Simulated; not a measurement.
# Te3As2 (Kalgoorlieite): the dielectric response by several routes

Wanted: ε∞ of Te3As2 (Kalgoorlieite) from perturbation theory and the RPA step of G0W0, with cost.

Method: linear response on LDA, plane waves, PAW.

In doubt: the program warns that the response may not be converged on this k-mesh (step 2), which bears on dielectric and field responses.

## Step 1: The starting structure

It takes space group C2/m (No. 12, monoclinic). The conventional cell has a = 14.357 Å, b = 4.020 Å, c = 9.899 Å, α = 90.00°, β = 95.11°, γ = 90.00°. Nearest to Te lie 3 As at 2.74 to 2.99 Å. Nearest to Te lie 3 As at 2.65 to 2.95 Å. Te has 3 As at 2.76 to 2.82 Å nearest. As has 6 Te at 2.76 to 2.99 Å nearest. Nearest to As lie 3 Te at 2.65 to 2.74 Å. Farther neighbours and most contacts between anions are not listed.

Coordinates:

```cif
data_structure
_symmetry_space_group_name_H-M 'C2/m'
_symmetry_Int_Tables_number 12
_cell_length_a 14.3573
_cell_length_b 4.0199
_cell_length_c 9.8990
_cell_angle_alpha 90.000
_cell_angle_beta 95.107
_cell_angle_gamma 90.000
_cell_volume 569.05
loop_
_atom_site_label
_atom_site_type_symbol
_atom_site_symmetry_multiplicity
_atom_site_Wyckoff_symbol
_atom_site_fract_x
_atom_site_fract_y
_atom_site_fract_z
_atom_site_occupancy
Te1 Te 4 i 0.52890 0.50000 0.28680 1
Te2 Te 4 i 0.77770 0.00000 0.33900 1
Te3 Te 4 i 0.87440 0.50000 0.03550 1
As1 As 4 i 0.70260 0.50000 0.14080 1
As2 As 4 i 0.61330 0.00000 0.44060 1
```

The cell and positions come from the Crystallography Open Database and are kept as given unless a step says otherwise. Spin-orbit coupling is left out unless a step names it. The default PAW set here is soft_2. Its files were made with PBE.

## Step 2: Response to a homogeneous field

The response to a uniform field gives ε∞, a yardstick for the screening that GW builds on its mesh.

This step: dielectric response by perturbation theory, LDA, plane waves, PAW.

File input.yaml:

```yaml
crystal:
  lattice:
    - [7.17865, -2.00995, 0.0]
    - [7.17865, 2.00995, 0.0]
    - [-0.8811692412, 0.0, 9.859702925]
  atoms:
    - { symbol: Te, position: [0.0289, 0.0289, 0.2868] }
    - { symbol: Te, position: [0.9711, 0.9711, 0.7132] }
    - { symbol: Te, position: [0.7777, 0.7777, 0.339] }
    - { symbol: Te, position: [0.2223, 0.2223, 0.661] }
    - { symbol: Te, position: [0.3744, 0.3744, 0.0355] }
    - { symbol: Te, position: [0.6256, 0.6256, 0.9645] }
    - { symbol: As, position: [0.2026, 0.2026, 0.1408] }
    - { symbol: As, position: [0.7974, 0.7974, 0.8592] }
    - { symbol: As, position: [0.6133, 0.6133, 0.4406] }
    - { symbol: As, position: [0.3867, 0.3867, 0.5594] }
kpoints:
  mp_grid: { grid: [6, 6, 2] }
hamiltonian:
  xc: lda
scf:
  occupations: { method: fixed }
dielectric: {}
```

On the command line:

```
$ dft run input.yaml --threads 3 --pin off --max-ram 92160MiB --backend cuda --events-out ev --progress --plain --runs-dir out --devices 1 --max-vram 13GiB
```

Numbers of over 12 decimals in the logs are rounded to 6 here.

What it wrote:

```text
GPUs: using 1 of 1 available (devices: 1).
Engine: dft, x86_64-unknown-linux-gnu
Pseudopotentials: kind: paw
Pseudopotential: Te, paw, valence charge 16, recommended cutoff 420 eV (normal), Te.paw
Pseudopotential: As, paw, valence charge 15, recommended cutoff 420 eV (normal), As.paw
Functional definition: SPW92
  exchange = slater_x
  correlation = pw_c
device memory: the entry about to start is reckoned to put 5.5 GiB on a device that reports 23.8 GiB free (of which the cap on the GPU budget leaves the run 13.0 GiB)
GPU FFT provider: cuFFT
GPU libraries: cuBLAS 13.8.2, cuFFT 12.4.0, cuSOLVER 12.3.4
Crystal: 10 atoms, lattice volume = 284.526 Å³
Basis set: ecut = 420 eV, 5571 PW (Γ), exchange–correlation on 100×100×144 points (8 copies of the dense FFT grid, shifted against one another)
Bands: 94, of which v1, the nominal top of the filled ones, is band 78 counted from 1 (77 counted from 0)
Symmetry: 4 space group operations
k-points: 40 of 72 (irreducible under 1 space group operation, time reversal used)
Non-local potential: Te, projectors of the file, l = 0: 2, l = 1: 2, l = 2: 2, l = 3: 2
Non-local potential: As, projectors of the file, l = 0: 2, l = 1: 2, l = 2: 3, l = 3: 1
PAW form: soft (Blöchl's): semilocal exchange-correlation on the pseudo side does not see the compensation charge
PAW frozen core: Te, regenerated for the run's functional, and the local potential with it (the file was generated under x = pbe(κ = 0.804, μ = 0.219515), c = pbe(β = 0.066725))
PAW frozen core: As, regenerated for the run's functional, and the local potential with it (the file was generated under x = pbe(κ = 0.804, μ = 0.219515), c = pbe(β = 0.066725))
PAW one-centre angular grid: Te, 590 points (default); XC on 64 Gauss nodes
PAW one-centre angular grid: As, 590 points (default); XC on 64 Gauss nodes
Initial density: superposition of atomic densities (neutral atoms: chi_scale 0, normalization atom), corrected by the library's trained network
Initial wavefunctions: pseudopotential atomic-orbital guess
GPU buffer pool allocated for 180000 grid points (all kernels)
GPU transforms: local potential and band sums: pruned to the plane-wave sphere, on 50×50×72
Functional: x = slater, c = lda
SCF iter   1: F=—  HF=-60057.862905 eV  |F-HF|=—  |Δ(HF+E_count)|=         —  Δρ=4.55e-3  dr2=4.47e-2  ethr=1.77e-3  ⟨swp⟩=5.0  Hψ=11857  notcnv=0  defer=518
preconditioner: auto → Resta (q_TF=auto, 2.468 Å⁻¹)  ε∞=4.5  [insulator: Δε(μ)=0.432 eV  Ē_g=8.763 eV  n_scr=66 (ndim 8)  ℏωp=16.5 eV  f_vac=0.017  ε∞_Penn≈4.5]
SCF iter   2: F=—  HF=-60057.846249 eV  |F-HF|=—  |Δ(HF+E_count)|=   1.67e-2  Δρ=2.42e-3  dr2=9.20e-3  ethr=2.86e-5  ⟨swp⟩=2.1  Hψ=5394  notcnv=0  defer=560
SCF iter   3: F=—  HF=-60057.844044 eV  |F-HF|=—  |Δ(HF+E_count)|=   2.20e-3  Δρ=5.71e-4  dr2=2.16e-3  ethr=5.90e-6  ⟨swp⟩=3.0  Hψ=6566  notcnv=0  defer=560
SCF iter   4: F=—  HF=-60057.843969 eV  |F-HF|=—  |Δ(HF+E_count)|=   7.50e-5  Δρ=1.84e-4  dr2=2.46e-4  ethr=1.39e-6  ⟨swp⟩=2.0  Hψ=5359  notcnv=0  defer=560
SCF iter   5: F=—  HF=-60057.843194 eV  |F-HF|=—  |Δ(HF+E_count)|=   7.76e-4  Δρ=5.96e-5  dr2=1.97e-5  ethr=1.58e-7  ⟨swp⟩=2.0  Hψ=3976  notcnv=0  defer=468
SCF iter   6: F=—  HF=-60057.844113 eV  |F-HF|=—  |Δ(HF+E_count)|=   9.19e-4  Δρ=2.38e-5  dr2=2.60e-6  ethr=1.26e-8  ⟨swp⟩=2.0  Hψ=5286  notcnv=0  defer=448
SCF iter   7: F=—  HF=-60057.844113 eV  |F-HF|=—  |Δ(HF+E_count)|=   9.36e-8  Δρ=8.22e-6  dr2=3.92e-7  ethr=1.67e-9  ⟨swp⟩=2.0  Hψ=5286  notcnv=0  defer=448
SCF iter   8: F=—  HF=-60057.844113 eV  |F-HF|=—  |Δ(HF+E_count)|=   1.98e-8  Δρ=2.77e-6  dr2=3.93e-8  ethr=2.51e-10  ⟨swp⟩=2.0  Hψ=5285  notcnv=0  defer=448
SCF iter   9: F=—  HF=-60057.844113 eV  |F-HF|=—  |Δ(HF+E_count)|=   8.38e-9  Δρ=9.01e-7  dr2=3.39e-9  ethr=2.52e-11  ⟨swp⟩=2.0  Hψ=5286  notcnv=0  defer=448
SCF iter  10: F=—  HF=-60057.844113 eV  |F-HF|=—  |Δ(HF+E_count)|=  1.46e-11  Δρ=2.65e-7  dr2=3.71e-10  ethr=2.17e-12  ⟨swp⟩=2.0  Hψ=5079  notcnv=0  defer=448
SCF iter  11: F=-60057.844113 eV  HF=-60057.844113 eV  |F-HF|=5.82e-11  |Δ(HF+E_count)|=  1.38e-10  Δρ=1.30e-7  dr2=8.22e-11  ethr=1.00e-12  ⟨swp⟩=11.7  Hψ=17316  notcnv=0
SCF 1 converged in 11 iterations: F = -60057.844113 eV  dr2 = 8.22e-11
  greatest PAW one-centre occupation: 0.999 electrons in one spin orbital (limit 2), on the As atom at site 7 (counted from 0), in its partial waves of l = 2
the response reads at least the filled bands of the reference SCF and the lowest empty band at each k-point, and that SCF's band table does not vouch for those bands. The notice of the band table in this run's record says why
device memory: the entry about to start is reckoned to put 1.4 GiB on a device that reports 21.5 GiB free (of which the cap on the GPU budget leaves the run 12.7 GiB)
NSCF: frozen V_eff on 1 k-points
device memory: the entry about to start is reckoned to put 1.4 GiB on a device that reports 21.5 GiB free (of which the cap on the GPU budget leaves the run 12.7 GiB)
NSCF: frozen V_eff on 1 k-points
device memory: the entry about to start is reckoned to put 1.4 GiB on a device that reports 21.7 GiB free (of which the cap on the GPU budget leaves the run 12.7 GiB)
NSCF: frozen V_eff on 1 k-points
device memory: the entry about to start is reckoned to put 0.1 GiB (of the 0.4 GiB reckoned in all, the device holds 0.3 GiB already) on a device that reports 21.7 GiB free (of which the cap on the GPU budget leaves the run 12.7 GiB)
device memory: the entry about to start is reckoned to put 5.7 GiB (of the 6.0 GiB reckoned in all, the device holds 0.3 GiB already) on a device that reports 21.7 GiB free (of which the cap on the GPU budget leaves the run 12.7 GiB)
DFPT response loops at Γ: preconditioner auto → Resta (q_TF=auto, 2.468 Å⁻¹)  ε∞=12.1 (no band partly filled); β = 1.00, the filter's whole step (`scf.mixing.beta` (0.50) is not read by the response loops at its default; to damp them type it under 1.00, their step now; it binds the ground state too); Broyden in place of MSR1
── the response to a field inside a basis, on 12×12×6 k-points: an SCF that follows is theirs, and a resumed run solves both again ──
device memory: the entry about to start is reckoned to put 3.7 GiB on a device that reports 36.2 GiB free (of which the cap on the GPU budget leaves the run 12.6 GiB)
GPU FFT provider: cuFFT
GPU libraries: cuBLAS 13.8.2, cuFFT 12.4.0, cuSOLVER 12.3.4
Bands: 79, of which v1, the nominal top of the filled ones, is band 78 counted from 1 (77 counted from 0)
k-points: 234 of 864
Initial density: handed on by an earlier stage of this run
Initial wavefunctions: pseudopotential atomic-orbital guess (no wavefunctions were taken with the density)
GPU buffer pool allocated for 180000 grid points (all kernels)
GPU transforms: band sums: pruned to the plane-wave sphere, on 50×50×72
Eigensolver: Dense (234 Hₖ)
SCF iter   1: F=—  HF=-60057.684077 eV  |F-HF|=—  |Δ(HF+E_count)|=         —  Δρ=4.99e-4  dr2=1.46e-3  ethr=1.00e-1
preconditioner: auto → Resta (q_TF=auto, 2.468 Å⁻¹)  ε∞=7.3  [insulator: Δε(μ)=0.400 eV  Ē_g=6.547 eV  n_scr=66 (ndim 8)  ℏωp=16.5 eV  f_vac=0.015  ε∞_Penn≈7.3]
SCF iter   2: F=—  HF=-60057.683777 eV  |F-HF|=—  |Δ(HF+E_count)|=   3.00e-4  Δρ=2.50e-4  dr2=2.39e-4  ethr=9.39e-7
SCF iter   3: F=—  HF=-60057.683718 eV  |F-HF|=—  |Δ(HF+E_count)|=   5.93e-5  Δρ=7.82e-5  dr2=2.77e-5  ethr=1.53e-7
SCF iter   4: F=—  HF=-60057.683713 eV  |F-HF|=—  |Δ(HF+E_count)|=   4.66e-6  Δρ=2.30e-5  dr2=2.88e-6  ethr=1.78e-8
SCF iter   5: F=—  HF=-60057.683713 eV  |F-HF|=—  |Δ(HF+E_count)|=   3.36e-7  Δρ=7.39e-6  dr2=3.03e-7  ethr=1.85e-9
SCF iter   6: F=-60057.683713 eV  HF=-60057.683713 eV  |F-HF|=8.44e-9  |Δ(HF+E_count)|=   1.04e-7  Δρ=3.08e-6  dr2=3.17e-8  ethr=1.94e-10
SCF 1 converged in 6 iterations: F = -60057.683713 eV  dr2 = 3.17e-8
device memory: the entry about to start is reckoned to put 0.1 GiB (of the 2.8 GiB reckoned in all, the device holds 2.7 GiB already) on a device that reports 30.1 GiB free (of which the cap on the GPU budget leaves the run 10.1 GiB)
DFPT response loops at Γ: mixed as the last ones told, above
WARN: field response: inside a basis, on 12×12×6 points, no mesh in reach settles it: take ε∞, Z* and everything formed from them with what they may err, as stated (eps_inf_uncertainty, zstar_uncertainty_e), and compare with field_mesh: kpoints on a denser kpoints.mp_grid
SCF converged after 11 iterations
Free energy (F): -60057.844113 eV
Harris-Foulkes:  -60057.844113 eV  (|F-HF|=5.82e-11)
Internal energy: -60057.844113 eV  (E = F + TS)
E sigma→0 (E₀):  -60057.844113 eV
Fermi energy:    8.934575 eV
--- Per-component energies (eV) ---
  E_band       = -2562.402666
  E_kinetic    = 1499.242530
  E_local      = -15038.106769  (includes V_loc(G=0)·N_el)
  E_nonlocal   = -4491.460368
  E_hartree    = 8897.090638
  E_xc         = -1058.787102
  E_vxc        = -946.711987  (∫ρ·V_xc dr)
  E_paw        = -34069.620723  (= ΣΔE_a)
  E_vpaw       = -1379.545812  (= ΣTr[D̂ρ^β])
  E_aug_tail   = -0.001168  (compensation charges beyond the density's cutoff)
  E_ewald      = -15808.574038
  E_core_change = 12.372887  (= ΣΔE_core)
  E_smearing   = -0.000000  (= −TS)
  E_closure    = 0.000000  (closes the sum)
  Σ components = -60057.844113   (vs F -60057.844113, Δ=0.00e0)
--- Band table (eV; the first three rows and the last of 40) ---
  k-point 0: bands = [... 74 lower, 8.3222, 8.3575, 8.5278, 8.5340, 10.0150, 10.2712, 10.5641, 10.7729, ... 12 higher]
  k-point 1: bands = [... 74 lower, 8.4339, 8.6169, 8.7376, 8.7798, 9.6993, 9.7788, 10.1378, 10.2914, ... 12 higher]
  k-point 2: bands = [... 74 lower, 8.2154, 8.4199, 8.5979, 8.8843, 10.1379, 10.2459, 10.4262, 10.6483, ... 12 higher]
  k-point 39: bands = [... 74 lower, 8.3660, 8.6282, 8.7207, 8.8195, 9.3461, 9.4314, 9.8837, 10.4467, ... 12 higher]
--- Dielectric response (ions clamped): 3 representative field directions + reference, inside a basis on a mesh of 864 k-points (Σ response iterations 18) ---
  ε∞ (high-frequency dielectric tensor):
       27.885512     0.000000     3.642675
        0.000000    56.223769     0.000000
        3.642675     0.000000    45.899942
  Born effective charges Z* (e; rows j = field, columns β = displacement):
    site 0:
        -2.26868    0.00000    1.24571
         0.00000   -3.63147    0.00000
         1.92375    0.00000   -2.15399
    site 1:
        -2.26868    0.00000    1.24571
         0.00000   -3.63147    0.00000
         1.92375    0.00000   -2.15399
    site 2:
        -0.07076    0.00000   -0.97038
         0.00000   -6.08255    0.00000
        -2.07874    0.00000   -5.15286
    site 3:
        -0.07076    0.00000   -0.97038
         0.00000   -6.08255    0.00000
        -2.07874    0.00000   -5.15286
    site 4:
        -1.82509    0.00000    0.13146
         0.00000   -5.52276    0.00000
         0.49770    0.00000   -3.33706
    site 5:
        -1.82509    0.00000    0.13146
         0.00000   -5.52276    0.00000
         0.49770    0.00000   -3.33706
    site 6:
         3.26521    0.00000   -0.80307
         0.00000    9.49510    0.00000
        -2.20285    0.00000    6.69144
    site 7:
         3.26521    0.00000   -0.80307
         0.00000    9.49510    0.00000
        -2.20285    0.00000    6.69144
    site 8:
         0.89932    0.00000    0.39628
         0.00000    5.74168    0.00000
         1.86013    0.00000    3.95246
    site 9:
         0.89932    0.00000    0.39628
         0.00000    5.74168    0.00000
         1.86013    0.00000    3.95246
  Z* charge neutrality: 2.216e-1 e pre-enforcement
  solved inside a basis spanned on kpoints, on 12×12×6 k-points, which do not settle them: ε∞ is read to err by 2.5e1, Z* by 4.4e0 e (field_mesh: kpoints solves on kpoints); Z* is corrected for what the basis lacks
```

Run time: 4.4 min. Hardware: 1 × NVIDIA H100 80GB HBM3 (shared by 6 runs) with 3 threads of AMD EPYC 7R13 (Zen 3), shared host; peak memory 20 GiB.

This step gave:

```yaml
stated_error_of_eps_infinity: 25
```

One over ε∞ averages 0.03, well under the quarter of exact exchange in PBE0, which by this rule of thumb may open the gap too far.

High-frequency dielectric tensor:

```
27.89  0.00  3.64
 0.00 56.22  0.00
 3.64  0.00 45.90
```

Born effective charge (e), principal values of the symmetric part by kind of site:

| atom | atoms with these values | low | middle | high | mean |
| --- | --- | --- | --- | --- | --- |
| Te1 | 2 | -3.80 | -3.63 | -0.63 | -2.68 |
| Te3 | 2 | -6.08 | -5.58 | 0.35 | -3.77 |
| Te5 | 2 | -5.52 | -3.40 | -1.76 | -3.56 |
| As7 | 2 | 2.70 | 7.26 | 9.50 | 6.48 |
| As9 | 2 | 0.53 | 4.32 | 5.74 | 3.53 |

In full for Te1:

```
-2.27  0.00  1.25
 0.00 -3.63  0.00
 1.92  0.00 -2.15
```

## Step 3: RPA screening from the G0W0 run

G0W0 replaces the xc potential by the self-energy, built once from these orbitals. Only a window of levels is corrected, while the sums run over the empty bands that the input names.

This step: G0W0 on LDA, plane waves, PAW.

Edit input.yaml of step 2 so:

```diff
@@ -17,3 +17,3 @@
 kpoints:
-  mp_grid: { grid: [6, 6, 2] }
+  mp_grid: { grid: [4, 4, 2] }
 hamiltonian:
@@ -22,2 +22,7 @@
   occupations: { method: fixed }
-dielectric: {}
+gw:
+  n_empty_bands: 1070
+  ecut_chi: 140.0
+  qp_bands: [v3, c3]
+  qp_kpoints: band_edges
+  screening: { model: contour_deformation }
```

What it wrote:

```text
GPUs: using 1 of 1 available (devices: 1).
[...]
GPU FFT provider: cuFFT
GPU libraries: cuBLAS 13.8.2, cuFFT 12.4.0, cuSOLVER 12.3.4
Crystal: 10 atoms, lattice volume = 284.526 Å³
Basis set: ecut = 420 eV, 5571 PW (Γ)
Bands: 94, of which v1, the nominal top of the filled ones, is band 78 counted from 1 (77 counted from 0)
Symmetry: 4 space group operations
[...]
k-points: 14 of 32
[...]
1    77      8.7356   -15.1693     0.6216   -14.3969  0.7364     8.5841     8.5847  root
[...]
13    78      8.8128   -14.7651     0.0984   -14.6093  0.7403     8.7553     8.7554  root
    13    79      9.3450   -10.7700    -3.2070   -14.1233  0.7446     9.4919     9.4914  root
    13    80      9.4316   -10.3776    -3.2887   -13.8175  0.7463     9.5834     9.5828  root
    13    81      9.8836   -10.6999    -3.1822   -13.9784  0.7375     9.9801     9.9799  root
[key lines of the parts left out:]
SCF converged after 8 iterations
Free energy (F): -60057.857553 eV
Fermi energy:    8.863055 eV
```

It took 5 min on 1 × NVIDIA H100 80GB HBM3 (shared by 6 runs) with 3 threads; peak memory 5.5 GiB; 8.4 min of CPU time.

Numbers from this step:

```yaml
bands_summed: 1148
rpa_eps_infinity_on_this_mesh_eigenvalues: 28.47, 63.86, 75.35
plane_waves_in_the_screening_matrix: 1059
g0w0_gap_on_the_mesh: 0.6687 eV
k_of_the_valence_top: 0.25, 0.25, -0.5
k_of_the_conduction_bottom: -0.5, -0.5, -0.5
starting_gap_on_the_mesh: 0.4820 eV
least_direct_g0w0_gap_on_the_computed_points: 0.7359 eV
```

The gap on the mesh goes from 0.48 eV to 0.67 eV, a correction of +0.19 eV. Between the two edge states, bare exchange in place of the xc potential would open the gap by 3.43 eV, and correlation takes back 3.24 eV.

Mean over the mesh in bins of 0.25 1/Å. The static inverse dielectric function, diagonal by length of q+G:

| length of q+G (Å⁻¹) | static inverse dielectric function, diagonal |
| --- | --- |
| 0.30 | 0.0644 |
| 0.51 | 0.119 |
| 0.77 | 0.192 |
| 1.01 | 0.277 |
| 1.28 | 0.368 |
| 1.52 | 0.454 |
| 1.76 | 0.527 |
| 2.01 | 0.598 |
| 2.26 | 0.658 |
| 2.50 | 0.707 |
| 2.75 | 0.751 |
| 3.00 | 0.787 |
| 3.25 | 0.821 |
| 3.51 | 0.852 |
| 3.75 | 0.88 |
| 4.00 | 0.904 |
| 4.25 | 0.922 |
| 4.50 | 0.937 |
| 4.75 | 0.949 |
| 5.00 | 0.958 |
| 5.25 | 0.966 |
| 5.50 | 0.973 |
| 5.75 | 0.979 |
| 5.97 | 0.982 |

## Step 4: The values together

Times are wall times on 1 × NVIDIA H100 80GB HBM3 (shared by 6 runs) with 3 threads of AMD EPYC 7R13 (Zen 3), shared host, good to a factor of about two.

| method | mesh | ε∞, low | middle | high | mean | time |
| --- | --- | --- | --- | --- | --- | --- |
| perturbation theory (local fields and xc kernel) | 6×6×2 (response on 864 points) | 27.18 | 46.61 | 56.22 | 43.34 | 4.4 min |
| RPA with local fields, on the GW mesh | 4×4×2 | 28.47 | 63.86 | 75.35 | 55.89 | 5 min |

## Step 5: Outcome

```yaml
perturbation_theory_local_fields_and_xc_kernel: 27.18, 46.61, 56.22
rpa_with_local_fields_on_the_gw_mesh: 28.47, 63.86, 75.35
```

**Reading.** Mean Born effective charge: Te1 -2.68, Te3 -3.77, Te5 -3.56, As7 6.48, As9 3.53 e. The RPA values on the 4×4×2 mesh average 1.29 times those of perturbation theory (means 55.89 and 43.34, which can hide unlike anisotropies). Without the xc kernel RPA should lie a little lower; it lies higher here. Perturbation theory sums its response on a denser mesh of its own, so the coarser sum of the GW run is the likely cause. Ions are clamped, so the lattice part of the static constant is not in these numbers.

[Paths, hosts, dates, memory and timing lines, banners, echoed tables and standing remarks are left out of the program output.]

[Logs are printed without paths, hosts, clocks, repeated set-up lines and the standing remarks that a program may print on its own settings, such as how far it seeks lower states.]

[Runs of the session that timed out or met a known fault of the program may be left out.]

[Cells called generated may have been cut or substituted from an entry of the Crystallography Open Database or the Materials Project.]

[Hosts, paths, dates, database ids (printed as entryN), source tags and the programs' standing remarks are cut or masked in the printed files.]
